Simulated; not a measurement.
# Na2H2Pd (model structure): convergence and level of theory in optics, part 2 of 2

Settings are changed, step by step, from a base run on Na2H2Pd (model structure). The structure is a model built here, which may or may not match a known phase.

DFT, PBE, plane-wave PAW, default files, scalar-relativistic, independent-particle optical response without local fields.

So far. Step 4 (Functional PBEsol): The strongest peak, at 5.96 eV before, now lies at 1.56 eV (another peak of like height takes the lead), at about the same cost. Step 5 (Line width, 0.2 eV): The strongest peak, at 5.96 eV before, now lies at 1.57 eV (another peak of like height takes the lead), at about the same cost.

## (7) Sum at the mesh points, 19×19×1

How good is the plain sum over mesh points?

input.yaml reads:

```yaml
crystal:
  lattice:
    - [3.5303208313, 0.0, 0.0]
    - [3.5303208313, 3.5303208313, 0.0]
    - [0.0, 0.0, 18.4]
  atoms:
    - { symbol: Pd, position: [0.0, 0.0, 0.5] }
    - { symbol: Na, position: [0.0, 0.5, 0.414150887] }
    - { symbol: Na, position: [0.0, 0.5, 0.585849113] }
    - { symbol: H, position: [0.0, 0.0, 0.4075708304] }
    - { symbol: H, position: [0.0, 0.0, 0.5924291696] }
kpoints:
  mp_grid: { grid: [14, 14, 1] }
scf:
  occupations: { method: fermi_dirac, width: 0.05 }
hamiltonian:
  xc: pbe
  pseudopotentials: { kind: paw }
output:
  optics:
    e_range: [0, 15]
    de: 0.05
    sigma: 0.1
    drude_damping: 0.1
    nscf_kmesh: { grid: [19, 19, 1] }
    kdotp_interpolation: "off"
    bands: { spectra_wanted_up_to: 15 }
```

The run is started by

```bash
$ dft run input.yaml --threads 4 --pin off --max-ram 8192MiB --backend cpu --events-out ev --progress --plain --runs-dir out
```

Numbers of over 12 decimals in the logs are rounded to 6 here.

Log:

```text
[...]
Crystal: 5 atoms, lattice volume = 229.322 Å³
Basis set: ecut = 420 eV, 4457 PW (Γ)
Bands: 24, of which v1, the nominal top of the filled ones, is band 19 counted from 1 (18 counted from 0)
[...]
k-points: 36 of 196
[...]
SCF 1 converged in 9 iterations: F = -9978.514576 eV  dr2 = 1.06e-12
[...]
SCF converged after 9 iterations
Free energy (F): -9978.514576 eV
[...]
Fermi energy:    0.746611 eV
[...]
(head of the table of spectra)
# n_periodic_directions = 3
[...]
# eps1_interband_at_0_completed(xx yy zz) = 6.119040 6.119040 2.200419
# k_sum = mesh_points (output.optics.kdotp_interpolation: off)
# f_sum_interband_n_eff(xx yy zz) = 12.710630 12.710630 14.019228
# f_sum_interband_n_eff_momentum_only(xx yy zz) = 8.664893 8.664893 9.522153
# fermi_ev = 0.791482
# fermi_mp_grid = 19 19 1
# fermi_mp_shift = 0 0 0
# occupation_method = fermi_dirac
# smearing_width_ev = 5e-2
# intraband_participation_number = 25.084602 of 361 mesh points
# intraband_mesh_spread = 0.797408
# f_sum_n_eff(xx yy zz) = 13.579924 13.579924 14.019228 of n_electrons = 38.000000
# n_bands = 82
# n_bands_set_by = photon_energy
# valid_up_to_ev = 22.825837
# evaluated_top_ev = 110.900000
# all_electron_strengths = true
# band_completion = completed
```

Wall time 12 s (4 threads of Intel Xeon 6975P-C (Granite Rapids), shared host); peak memory 1.2 GiB; 46 s of CPU time.

## (8) Spin-orbit coupling

Spin-orbit coupling splits p, d and f bands, most on heavy atoms, and doubles the states to solve for.

This step: DFT, PBE, plane-wave PAW, default files, with spin-orbit coupling, independent-particle optical response without local fields.

Edit input.yaml of step 7 so:

```diff
@@ -17,3 +17,6 @@
   xc: pbe
-  pseudopotentials: { kind: paw }
+  pseudopotentials: { kind: paw_fr }
+magnetization:
+  noncollinear: true
+  spin_orbit: true
 output:
@@ -24,4 +27,3 @@
     drude_damping: 0.1
-    nscf_kmesh: { grid: [19, 19, 1] }
-    kdotp_interpolation: "off"
+    nscf_kmesh: { grid: [20, 20, 1] }
     bands: { spectra_wanted_up_to: 15 }
```

Log:

```text
[...]
Crystal: 5 atoms, lattice volume = 229.322 Å³
Basis set: ecut = 420 eV, 4457 PW (Γ)
Bands: 48, of which v1, the nominal top of the filled ones, is band 38 counted from 1 (37 counted from 0)
[...]
k-points: 36 of 196
[...]
SCF 1 converged in 12 iterations: F = -9980.615240 eV  dr2 = 1.27e-12
[...]
SCF converged after 12 iterations
Magnetization: |M| = 0.0000 μB,  M = (+0.0000, +0.0000, +0.0000) μB
[...]
Free energy (F): -9980.615240 eV
[...]
Fermi energy:    0.750408 eV
[...]
(head of the table of spectra)
# intraband_term = drude
# n_periodic_directions = 3
[...]
# eps1_interband_at_0_completed(xx yy zz) = 6.775301 6.775301 2.199758
# k_sum = mesh_cells
# eps2_relative_error = 0.0033
# drude_weight_relative_error = 0.0044
# eps1_interband_at_0_relative_error = 0.0073
# f_sum_interband_n_eff(xx yy zz) = 12.638263 12.638263 13.920280
# f_sum_interband_n_eff_momentum_only(xx yy zz) = 8.631091 8.631091 9.460924
# fermi_ev = 0.799415
# fermi_mp_grid = 20 20 1
# fermi_mp_shift = 0 0 0
# occupation_method = fermi_dirac
# smearing_width_ev = 5e-2
# drude_damping_ev = 1e-1
[...]
# drude_plasma_energy_ev(xx yy zz) = 1.826190 1.826190 0.001441
# f_sum_intraband_n_eff(xx yy zz) = 0.554656 0.554656 0.000000
# f_sum_n_eff(xx yy zz) = 13.192919 13.192919 13.920280 of n_electrons = 38.000000
```

Wall time 12 min (4 threads); peak memory 6.1 GiB; 29 min of CPU time.

Read-outs, printed or worked out from the files:

```
strongest absorbance peak                           : 5.962 eV
peak absorbance                                     : 7.751 %
bands summed                                        : 162
spectra valid up to                                 : 21.76 eV
program's estimate of the k-sum error in Im epsilon : 0.33 %
electrons in the f-sum                              : 13.19
```

The absorbance of the free sheet has structure finer than the step of the table below, so its rows give means over 0.5 eV, whole bins alone (the curve runs from 0.3 to 15 eV). Peaks (eV: height): base run 1.60: 7.68, 5.95: 7.77, 7.80: 5.23, 10.50: 5.74; spin-orbit coupling 1.60: 7.66, 5.95: 7.72, 7.80: 5.04, 10.45: 5.48.

The runs together. Table of absorbance of the free sheet by photon energy; means over each step:

| photon energy (eV) | base run (%) | spin-orbit coupling (%) |
| --- | --- | --- |
| 1.0 | 5.55 | 5.52 |
| 1.5 | 6.61 | 6.56 |
| 2.0 | 3.54 | 3.45 |
| 2.5 | 2.08 | 2.04 |
| 3.0 | 2.10 | 2.15 |
| 3.5 | 1.85 | 1.86 |
| 4.0 | 1.42 | 1.43 |
| 4.5 | 1.13 | 1.17 |
| 5.0 | 1.21 | 1.19 |
| 5.5 | 1.35 | 1.40 |
| 6.0 | 5.54 | 5.51 |
| 6.5 | 3.72 | 3.72 |
| 7.0 | 3.26 | 3.26 |
| 7.5 | 4.46 | 4.50 |
| 8.0 | 4.09 | 4.09 |
| 8.5 | 3.80 | 3.82 |
| 9.0 | 4.57 | 4.57 |
| 9.5 | 4.82 | 4.79 |
| 10.0 | 4.68 | 4.69 |
| 10.5 | 5.35 | 5.30 |
| 11.0 | 5.01 | 5.02 |
| 11.5 | 3.75 | 3.67 |
| 12.0 | 2.97 | 3.05 |
| 12.5 | 2.96 | 2.97 |
| 13.0 | 2.95 | 2.95 |
| 13.5 | 2.99 | 2.99 |
| 14.0 | 2.81 | 2.79 |
| 14.5 | 2.87 | 2.87 |

The strongest peak stays at 5.96 eV, at 17 times the base run's time.

## (9) Cost and result

Missteps, static runs and runs along another axis are left out of this table.

Times are for 4 threads of Intel Xeon 6975P-C (Granite Rapids), shared host. The runs compared:

| no. | run | strongest absorbance peak (eV) | time | memory (GiB) |
| --- | --- | --- | --- | --- |
| 1 | spectrum | 5.958 | 41 s | 2.5 |
| 2 | functional PBEsol | 1.561 | 41 s | 2.5 |
| 3 | line width, 0.2 eV | 1.573 | 39 s | 2.5 |
| 4 | spin-orbit coupling | 5.962 | 12 min | 6.1 |

## (10) Results

```
strongest absorbance peak : 5.96 eV
peak absorbance           : 7.79 %
```

What this shows: In the base run the highest peak of the absorbance, the carriers’ rise at the lowest energies apart, is 7.8 % of normally incident light, at 5.96 eV (E ∥ x, up to 15 eV). The carriers' damping of 0.1 eV is typed, not computed; it shapes the response at the lowest energies. In the base run the cell is 18.4 Å high, and the in-plane polarisability is (ε − 1) times that height over 4π; a run in another cell uses its own height. The Fermi-Dirac width of 0.05 eV acts as an electron temperature of 580 K in the carriers' term.

[Logs are printed without paths, hosts, clocks, repeated set-up lines and the standing remarks that a program may print on its own settings, such as how far it seeks lower states.]

[Hosts, paths, dates, database ids (printed as entryN), source tags and the programs' standing remarks are cut or masked in the printed files.]
